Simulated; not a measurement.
# GeS: valence-band photoemission, part 2 of 3

Wanted: projected DOS of GeS, weighted into photoemission and X-ray emission spectra, at several levels of theory.

What experiments report for this system:
- Band energy, separation of the valence valley along Gamma-Y from the VBM (magnitude, approximate): 0.5 eV (ARPES, 27 eV photons; freshly cleaved single crystal; 93 K; read off the ARPES map at a single photon energy (27 eV); out-of-plane dispersion shifts the bands). “Unraveling electronic structure of GeS through ARPES and its correlation with anisotropic optical and transport behavior”, 2024, arxiv:2405.14817.

DFT, PBE, plane-wave PAW, default files, scalar-relativistic (the session's first sound run).

So far, gap on the k-mesh (eV): step 2 (the base run) 1.13.

## Step 3: With spin–orbit coupling

This step: DFT, PBE, plane-wave PAW, default files, with spin-orbit coupling.

Spin–orbit coupling splits and shifts levels of heavy atoms, so the bands are solved again with spinors.

Input file input.yaml:

```yaml
crystal:
  lattice:
    - [10.481, 0.0, 0.0]
    - [0.0, 3.646, 0.0]
    - [0.0, 0.0, 4.299]
  atoms:
    - { symbol: Ge, position: [0.8779, 0.75, 0.8723] }
    - { symbol: Ge, position: [0.6221, 0.25, 0.3723] }
    - { symbol: Ge, position: [0.3779, 0.75, 0.6277] }
    - { symbol: Ge, position: [0.1221, 0.25, 0.1277] }
    - { symbol: S, position: [0.1505, 0.75, 0.4977] }
    - { symbol: S, position: [0.3495, 0.25, 0.9977] }
    - { symbol: S, position: [0.6505, 0.75, 0.0023] }
    - { symbol: S, position: [0.8495, 0.25, 0.5023] }
kpoints:
  mp_grid: { grid: [4, 6, 6] }
  band_path:
    path:
      - [0.0, 0.0, 0.0]
      - [0.5, 0.0, 0.0]
      - [0.5, 0.5, 0.0]
      - [0.0, 0.5, 0.0]
      - [0.0, 0.0, 0.0]
      - [0.0, 0.0, 0.5]
      - [0.5, 0.0, 0.5]
      - [0.5, 0.5, 0.5]
      - [0.0, 0.5, 0.5]
      - [0.0, 0.0, 0.5]
    npoints: 10
scf:
  occupations: { method: fermi_dirac, width: 0.02 }
  n_extra_bands: 40
hamiltonian:
  xc: pbe
  pseudopotentials: { kind: paw_fr }
output:
  forces: true
  stress: true
  dos:
    projected: true
    de: 0.05
    e_range: [-36, 12]
    nscf_kmesh: { grid: [4, 12, 10] }
    method: { smearing: { sigma: 0.08, scheme: gaussian } }
  fatbands: true
magnetization:
  noncollinear: true
  spin_orbit: true
```

On the command line:

```sh
$ dft run input.yaml --threads 2 --pin off --max-ram 4096MiB --backend cpu --events-out ev --progress --plain --runs-dir out
```

Numbers of over 12 decimals in the logs are rounded to 6 here.

Output:

```text
scf.n_extra_bands = 40 over 80 filled bands (N_el = 80.0): the run solves 120 bands
Engine: dft, aarch64-unknown-linux-gnu
Pseudopotentials: kind: paw_fr
Pseudopotential: Ge, paw_fr, valence charge 14, recommended cutoff 420 eV (normal), Ge.paw#standard-fr
Pseudopotential: S, paw_fr, valence charge 6, recommended cutoff 420 eV (normal), S.paw#standard-fr
Functional definition: PBE
  parameter kappa = 0.804
  parameter beta = 0.066725
  exchange = pbe_x(kappa = kappa, mu = beta*pi^2/3)
  correlation = pbe_c(beta = beta)
non-collinear run that drives no moment, with spin-orbit: no starting moment large enough to seed its density (crystal.atoms[].spin), no starting occupations that ask for one, no magnetisation constraint and no magnetic field, so the semilocal B_xc is pinned to zero
Crystal: 8 atoms, lattice volume = 164.281 Å³
Basis set: ecut = 420 eV, 3225 PW (Γ), exchange–correlation on 144×50×60 points (8 copies of the dense FFT grid, shifted against one another)
Bands: 120, of which v1, the nominal top of the filled ones, is band 80 counted from 1 (79 counted from 0)
Symmetry: 8 space group operations + 8 with time reversal
Magnetic group: BNS 62.442 (UNI 540), of the structure as read, at distance tolerance 5.5e-5 Å
k-points: 48 of 144
Projection manifold: j_resolved (fully-relativistic pseudo-atomic orbitals)
Non-local potential: Ge, projectors of the file, l = 0: 2, l = 1: 4, l = 2: 6, l = 3: 2
Non-local potential: S, projectors of the file, l = 0: 2, l = 1: 4, l = 2: 4
PAW form: soft (Blöchl's): semilocal exchange-correlation on the pseudo side does not see the compensation charge
PAW one-centre angular grid: Ge, 590 points (default); XC on 64 Gauss nodes
PAW one-centre angular grid: S, 110 points (default); XC on 64 Gauss nodes
Initial density: superposition of atomic densities (chi_scale 0.1, normalization cell, long waves kept (reshape's long-wave potential 0.02 eV rms))
Initial wavefunctions: pseudopotential atomic-orbital guess
Functional: x = pbe(κ = 0.804, μ = 0.219515), c = pbe(β = 0.066725)
SCF iter   1: F=—  HF=-20790.936294 eV  |F-HF|=—  |Δ(HF+E_count)|=         —  Δρ=2.90e-2  dr2=1.18e0  dr2_m=0.00e0 (ungated)  ethr=3.10e-3  |M|=0.00e0 ∫|m|=0.00e0 μB  |m|>n=0.0e0 m-floor=0.0e0 τ_xc=0.0e0  β_m=0.30  ⟨swp⟩=5.5  Hψ=12293  notcnv=0  defer=872
preconditioner: auto → Resta (q_TF=auto, 2.420 Å⁻¹)  ε∞=2.5  [insulator: Δε(μ)=1.200 eV  Ē_g=21.173 eV  σ=0.020 eV  W_gap=1.00  n_scr=44 (ndim 8)  ℏωp=25.9 eV  f_vac=0.000  D(μ)=0.00/eV (n_scr^D=0)  ε∞_Penn≈2.5]
spin=Noncollinear: Resta preconditioning applied to the charge; magnetization (m_x, m_y, m_z) channels mix plain (no charge-response kernel on spin).
SCF iter   2: F=—  HF=-20790.773779 eV  |F-HF|=—  |Δ(HF+E_count)|=   1.63e-1  Δρ=2.03e-2  dr2=5.61e-1  dr2_m=0.00e0 (ungated)  ethr=1.48e-3  |M|=0.00e0 ∫|m|=0.00e0 μB  |m|>n=0.0e0 m-floor=0.0e0 τ_xc=0.0e0  β_m=0.62  ⟨swp⟩=1.4  Hψ=3346  notcnv=0  defer=1526
SCF iter   3: F=—  HF=-20790.678704 eV  |F-HF|=—  |Δ(HF+E_count)|=   9.51e-2  Δρ=3.13e-3  dr2=1.26e-2  dr2_m=0.00e0 (ungated)  ethr=7.01e-4  |M|=0.00e0 ∫|m|=0.00e0 μB  |m|>n=0.0e0 m-floor=0.0e0 τ_xc=0.0e0  β_m=0.63  ⟨swp⟩=2.4  Hψ=3295  notcnv=0  defer=1628
SCF iter   4: F=—  HF=-20790.680174 eV  |F-HF|=—  |Δ(HF+E_count)|=   1.47e-3  Δρ=9.68e-4  dr2=1.25e-3  dr2_m=0.00e0 (ungated)  ethr=1.57e-5  |M|=0.00e0 ∫|m|=0.00e0 μB  |m|>n=0.0e0 m-floor=0.0e0 τ_xc=0.0e0  β_m=0.69  ⟨swp⟩=2.0  Hψ=4130  notcnv=0  defer=1630
SCF iter   5: F=—  HF=-20790.680844 eV  |F-HF|=—  |Δ(HF+E_count)|=   6.70e-4  Δρ=2.77e-4  dr2=1.00e-4  dr2_m=0.00e0 (ungated)  ethr=1.56e-6  |M|=0.00e0 ∫|m|=0.00e0 μB  |m|>n=0.0e0 m-floor=0.0e0 τ_xc=0.0e0  β_m=0.72  ⟨swp⟩=2.0  Hψ=3985  notcnv=0  defer=1630
SCF iter   6: F=—  HF=-20790.680941 eV  |F-HF|=—  |Δ(HF+E_count)|=   9.78e-5  Δρ=9.50e-5  dr2=1.20e-5  dr2_m=0.00e0 (ungated)  ethr=1.25e-7  |M|=0.00e0 ∫|m|=0.00e0 μB  |m|>n=0.0e0 m-floor=0.0e0 τ_xc=0.0e0  β_m=0.83  ⟨swp⟩=3.0  Hψ=3985  notcnv=0  defer=1630
SCF iter   7: F=—  HF=-20790.680912 eV  |F-HF|=—  |Δ(HF+E_count)|=   2.93e-5  Δρ=1.94e-5  dr2=1.09e-6  dr2_m=0.00e0 (ungated)  ethr=1.50e-8  |M|=0.00e0 ∫|m|=0.00e0 μB  |m|>n=0.0e0 m-floor=0.0e0 τ_xc=0.0e0  β_m=0.77  ⟨swp⟩=2.0  Hψ=3611  notcnv=0  defer=1630
SCF iter   8: F=-20790.680912 eV  HF=-20790.680912 eV  |F-HF|=6.71e-8  |Δ(HF+E_count)|=   1.71e-7  Δρ=6.45e-6  dr2=4.95e-8  dr2_m=0.00e0 (ungated)  ethr=1.25e-10  |M|=0.00e0 ∫|m|=0.00e0 μB  |m|>n=0.0e0 m-floor=0.0e0 τ_xc=0.0e0  ⟨swp⟩=10.4  Hψ=16764  notcnv=0
SCF 1 converged in 8 iterations: F = -20790.680912 eV  dr2 = 4.95e-8
[...]
NSCF: frozen V_eff on 91 k-points
NSCF: frozen V_eff on 126 k-points
```

It took 12 min on 2 threads of Arm Neoverse V2, shared host; peak memory 2.4 GiB.

The run was cut off at the time limit after its SCF cycle had converged; no result of it is taken.

## Step 4: Norm-conserving files

This step: DFT, PBE, plane waves, norm-conserving files, scalar-relativistic.

Norm-conserving files need a higher cutoff and test the potentials from another side.

Changes to input.yaml since step 3:

```diff
@@ -31,6 +31,6 @@
   occupations: { method: fermi_dirac, width: 0.02 }
-  n_extra_bands: 40
+  n_extra_bands: 20
 hamiltonian:
   xc: pbe
-  pseudopotentials: { kind: paw_fr }
+  pseudopotentials: { kind: nc }
 output:
@@ -43,6 +43,2 @@
     nscf_kmesh: { grid: [4, 12, 10] }
-    method: { smearing: { sigma: 0.08, scheme: gaussian } }
   fatbands: true
-magnetization:
-  noncollinear: true
-  spin_orbit: true
```

Output:

```text
[...]
Crystal: 8 atoms, lattice volume = 164.281 Å³
Basis set: ecut = 1061.244064 eV, 12879 PW (Γ), exchange–correlation on 240×80×96 points (8 copies of the dense FFT grid, shifted against one another)
Bands: 60, of which v1, the nominal top of the filled ones, is band 40 counted from 1 (39 counted from 0)
Symmetry: 8 space group operations
[...]
k-points: 48 of 144
[...]
SCF iter   1: F=—  HF=-10922.263773 eV  |F-HF|=—  |Δ(HF+E_count)|=         —  Δρ=3.00e-2  dr2=1.33e0  ethr=3.10e-3  ⟨swp⟩=7.1  Hψ=13178  notcnv=0  defer=352
[...]
SCF iter   8: F=-10921.987982 eV  HF=-10921.987982 eV  |F-HF|=1.04e-8  |Δ(HF+E_count)|=   2.14e-8  Δρ=6.09e-6  dr2=4.40e-8  ethr=1.25e-10  ⟨swp⟩=17.2  Hψ=19643  notcnv=0
SCF 1 converged in 8 iterations: F = -10921.987982 eV  dr2 = 4.40e-8
NSCF: frozen V_eff on 91 k-points
[...]
SCF converged after 8 iterations
Free energy (F): -10921.987982 eV
[...]
Internal energy: -10921.987982 eV  (E = F + TS)
E sigma→0 (E₀):  -10921.987982 eV
Fermi energy:    8.673128 eV
[...]
--- Forces (eV/Å), atoms counted from 1 ---
  atom   1  Ge     0.10818040     0.00000000     0.11343052
  atom   2  Ge    -0.10818040     0.00000000     0.11343052
  atom   3  Ge     0.10818040    -0.00000000    -0.11343052
  atom   4  Ge    -0.10818040    -0.00000000    -0.11343052
  atom   5  S     -0.06698971     0.00000000     0.11570073
  atom   6  S      0.06698971     0.00000000     0.11570073
  atom   7  S     -0.06698971    -0.00000000    -0.11570073
  atom   8  S      0.06698971    -0.00000000    -0.11570073
  max |Σ_I F_I| component: 2.78e-17 eV/Å
--- Stress (GPa, compression-positive) ---
        2.198901       0.000000       0.000000
        0.000000       2.671236      -0.000000
        0.000000      -0.000000       2.406712
  P = ⅓ Tr σ = 2.4256 GPa (24.256 kbar)
--- Band table (eV; the first three rows and the last of 48) ---
  k-point 0: bands = [... 36 lower, 6.4458, 7.2589, 7.2646, 8.1067, 9.2304, 10.6892, 10.8995, 11.1635, ... 16 higher]
  k-point 1: bands = [... 36 lower, 6.5268, 6.7987, 7.6937, 7.9989, 9.3710, 10.4955, 10.9195, 10.9802, ... 16 higher]
  k-point 2: bands = [... 36 lower, 6.5145, 7.6400, 7.7102, 8.0801, 9.6988, 10.0128, 10.2300, 10.6943, ... 16 higher]
  k-point 47: bands = [... 36 lower, 6.6726, 6.6726, 6.6726, 6.6726, 10.9472, 10.9472, 10.9472, 10.9472, ... 16 higher]
```

The job ended after 3.7 min (2 threads; peak memory 2.3 GiB; 7.5 min of CPU time).

Numbers from this step:

```yaml
free_energy: -10921.9880 eV
fermi_energy: 8.673 eV
pressure: 2.426 GPa
gap_on_the_k_mesh: 1.124 eV
share_of_occupied_states_in_no_projected_shell: 0.0036 of the occupied states in the window
gap_on_the_path: 1.121 eV
least_direct_gap_on_the_path: 1.124 eV
valence_top_on_path: 0.0032 eV
```

The electronic bands at the labelled points (eV, zero at the valence-band maximum; v1 is the highest filled band, c1 the lowest empty one):

```csv
point,v4,v3,v2,v1,c1,c2,c3,c4
Γ,-1.66,-0.85,-0.84,0.00,1.12,2.58,2.79,3.06
halfway,-1.73,-1.43,-0.68,-0.09,1.77,2.48,2.63,2.94
X,-1.90,-1.90,-0.36,-0.36,2.42,2.42,2.63,2.63
halfway,-1.72,-1.72,-0.44,-0.44,1.86,1.86,2.93,2.93
S,-1.48,-1.48,-1.48,-1.48,1.83,1.83,1.83,1.83
halfway,-1.48,-1.48,-1.29,-1.29,1.68,1.68,1.72,1.72
Y,-1.45,-1.45,-1.11,-1.11,1.56,1.56,1.59,1.59
halfway,-1.85,-0.80,-0.59,-0.34,1.54,1.58,2.35,2.98
Γ,-1.66,-0.85,-0.84,0.00,1.12,2.58,2.79,3.06
halfway,-1.61,-1.04,-0.26,-0.08,1.52,1.90,2.46,2.80
Z,-0.95,-0.95,-0.18,-0.18,1.74,1.74,2.60,2.60
halfway,-0.81,-0.81,-0.19,-0.19,1.72,1.72,2.52,2.52
U,-0.72,-0.72,-0.21,-0.21,1.72,1.72,2.47,2.47
halfway,-1.48,-1.48,-1.16,-1.16,2.99,2.99,3.66,3.66
R,-1.43,-1.43,-1.43,-1.43,2.84,2.84,2.84,2.84
halfway,-1.87,-1.87,-1.32,-1.32,2.94,2.94,3.12,3.12
T,-2.17,-2.17,-1.38,-1.38,3.15,3.15,3.33,3.33
halfway,-1.51,-1.51,-0.67,-0.67,2.08,2.08,3.58,3.58
Z,-0.95,-0.95,-0.18,-0.18,1.74,1.74,2.60,2.60
```

Of the projections kept (Ge s, Ge p, S s, S p, not projected), the largest for each band there; the rest of the weight can lie on other orbitals:

```csv
point,v4,v3,v2,v1,c1,c2,c3,c4
Γ,S p 0.83,S p 0.59,S p 0.70,S p 0.64,Ge p 0.68,Ge p 0.50,Ge p 0.41,Ge p 0.62
X,S p 0.81,S p 0.81,S p 0.70,S p 0.70,Ge p 0.55,Ge p 0.55,Ge p 0.42,Ge p 0.42
S,Ge p 0.36,Ge p 0.36,Ge p 0.36,Ge p 0.36,Ge p 0.48,Ge p 0.48,Ge p 0.48,Ge p 0.48
Y,S p 0.38,S p 0.38,S p 0.46,S p 0.46,Ge p 0.56,Ge p 0.56,Ge p 0.40,Ge p 0.40
Γ,S p 0.83,S p 0.59,S p 0.70,S p 0.64,Ge p 0.68,Ge p 0.50,Ge p 0.41,Ge p 0.62
Z,S p 0.44,S p 0.44,S p 0.47,S p 0.47,Ge p 0.61,Ge p 0.61,Ge p 0.51,Ge p 0.51
```

Simulated valence spectra by photon energy, shown to 13 eV, since a deeper line would dwarf them at some energies; the 100 % can be that line's tail at the edge; this run's widths, added to any smearing of the DOS itself: Gaussian 0.15 eV, Lorentzian 0.05 eV plus 0.05 an eV of depth. Intensity against binding energy, zero at the valence-band maximum; values in % of the maximum within 13 eV:

```csv
binding energy (eV),21.2 eV,60 eV,1486.7 eV,2984.3 eV,9251.7 eV
-1,0.973,1.38,1.24,0.875,0.763
0,8.49,10.0,6.90,6.30,7.20
1,70.3,71.7,49.3,45.1,48.7
2,80.2,76.3,37.9,28.2,22.7
3,83.5,76.3,38.6,27.6,19.3
4,75.3,66.1,36.9,27.0,18.9
5,41.9,38.4,25.7,20.8,17.4
6,8.80,17.7,17.6,18.4,22.5
7,12.8,29.9,30.5,33.5,43.3
8,24.3,56.2,61.1,70.2,95.6
9,6.39,15.7,17.3,18.9,24.9
10,1.22,5.66,6.40,5.85,6.34
11,0.593,7.85,8.59,7.72,7.47
12,-,31.4,31.8,31.0,29.7
```

Spectra as before, but with a recipe of its own (widths, and in some runs the light), which changes peak heights and what is resolved: Gaussian 0.15 eV, Lorentzian 0.05 eV plus 0.05 times the binding energy, linear light, analyser at 0°, Fermi edge at 300 K; some photon energies differ too.

The two runs compared:

```csv
quantity,this run,base run,difference
gap on the path (eV),1.1206,1.1251,-0.00450
least direct gap on the path (eV),1.1237,1.1288,-0.00510
gap on the k-mesh (eV),1.1237,1.1288,-0.00508
```

The gap on the path, least direct gap on the path and gap on the k-mesh move by 0.01 eV at most against the base run, so this change doesn't matter for them.

## Step 5: A coarser DOS mesh

This step: DFT, PBE, plane-wave PAW, default files, scalar-relativistic.

A coarser mesh is cheaper; this run shows what it does to the DOS.

input.yaml, the sections that differ from step 4:

```yaml
kpoints:
  mp_grid: { grid: [4, 6, 6] }
hamiltonian:
  xc: pbe
  pseudopotentials: { kind: paw }
output:
  forces: true
  stress: true
  dos:
    projected: true
    de: 0.05
    e_range: [-36, 12]
    nscf_kmesh: { grid: [1, 4, 4] }
# crystal, scf: as in step 4
```

Output:

```text
[...]
Crystal: 8 atoms, lattice volume = 164.281 Å³
Basis set: ecut = 420 eV, 3225 PW (Γ), exchange–correlation on 144×50×60 points (8 copies of the dense FFT grid, shifted against one another)
Bands: 60, of which v1, the nominal top of the filled ones, is band 40 counted from 1 (39 counted from 0)
Symmetry: 8 space group operations
[...]
k-points: 48 of 144
[...]
SCF iter   1: F=—  HF=-20790.271481 eV  |F-HF|=—  |Δ(HF+E_count)|=         —  Δρ=1.93e-3  dr2=1.03e-2  ethr=1.77e-3  ⟨swp⟩=6.0  Hψ=11861  notcnv=0  defer=184
[...]
SCF iter   6: F=-20790.268335 eV  HF=-20790.268335 eV  |F-HF|=9.98e-9  |Δ(HF+E_count)|=   2.01e-7  Δρ=5.35e-6  dr2=3.39e-8  ethr=1.25e-10  ⟨swp⟩=10.9  Hψ=13728  notcnv=0
SCF 1 converged in 6 iterations: F = -20790.268335 eV  dr2 = 3.39e-8
[...]
SCF converged after 6 iterations
Free energy (F): -20790.268335 eV
[...]
Internal energy: -20790.268335 eV  (E = F + TS)
E sigma→0 (E₀):  -20790.268335 eV
Fermi energy:    8.134013 eV
[...]
--- Forces (eV/Å), atoms counted from 1 ---
  atom   1  Ge     0.10355888     0.00000000     0.11221967
  atom   2  Ge    -0.10355888     0.00000000     0.11221967
  atom   3  Ge     0.10355888    -0.00000000    -0.11221967
  atom   4  Ge    -0.10355888    -0.00000000    -0.11221967
  atom   5  S     -0.05687450     0.00000000     0.11397412
  atom   6  S      0.05687450     0.00000000     0.11397412
  atom   7  S     -0.05687450    -0.00000000    -0.11397412
  atom   8  S      0.05687450    -0.00000000    -0.11397412
  max |Σ_I F_I| component: 3.47e-17 eV/Å
--- Stress (GPa, compression-positive) ---
        2.197022       0.000000      -0.000000
        0.000000       2.609609      -0.000000
       -0.000000      -0.000000       2.412588
  P = ⅓ Tr σ = 2.4064 GPa (24.064 kbar)
--- Band table (eV; the first three rows and the last of 48) ---
  k-point 0: bands = [... 36 lower, 5.8986, 6.7171, 6.7244, 7.5650, 8.6938, 10.1415, 10.3472, 10.6165, ... 16 higher]
  k-point 1: bands = [... 36 lower, 5.9853, 6.2575, 7.1528, 7.4569, 8.8331, 9.9523, 10.3689, 10.4340, ... 16 higher]
  k-point 2: bands = [... 36 lower, 5.9719, 7.0998, 7.1671, 7.5387, 9.1539, 9.4736, 9.6893, 10.1480, ... 16 higher]
  k-point 47: bands = [... 36 lower, 6.1297, 6.1297, 6.1297, 6.1297, 10.4084, 10.4084, 10.4084, 10.4084, ... 16 higher]
```

Run time: 15 s. Hardware: 2 threads; peak memory 0.63 GiB.

A gap read on the k-mesh alone can miss the band edges.

This step gave:

| Property | Result |
| --- | --- |
| free energy | -20790.2683 eV |
| Fermi energy | 8.134 eV |
| pressure | 2.406 GPa |
| gap on the k-mesh | 1.129 eV |

(Continued in part 3 of 3.)

[Logs are printed without paths, hosts, clocks, repeated set-up lines and the standing remarks that a program may print on its own settings, such as how far it seeks lower states.]

[Hosts, paths, dates, database ids (printed as entryN), source tags and the programs' standing remarks are cut or masked in the printed files.]

[Maps of the electrostatic potential energy from the program leave out the sawtooth potential of an applied field or a dipole correction, so their vacuum need not be flat; work functions include it.]

[Peak lists hold at most the 14 tallest peaks of each spectrum; further lines can be left out.]
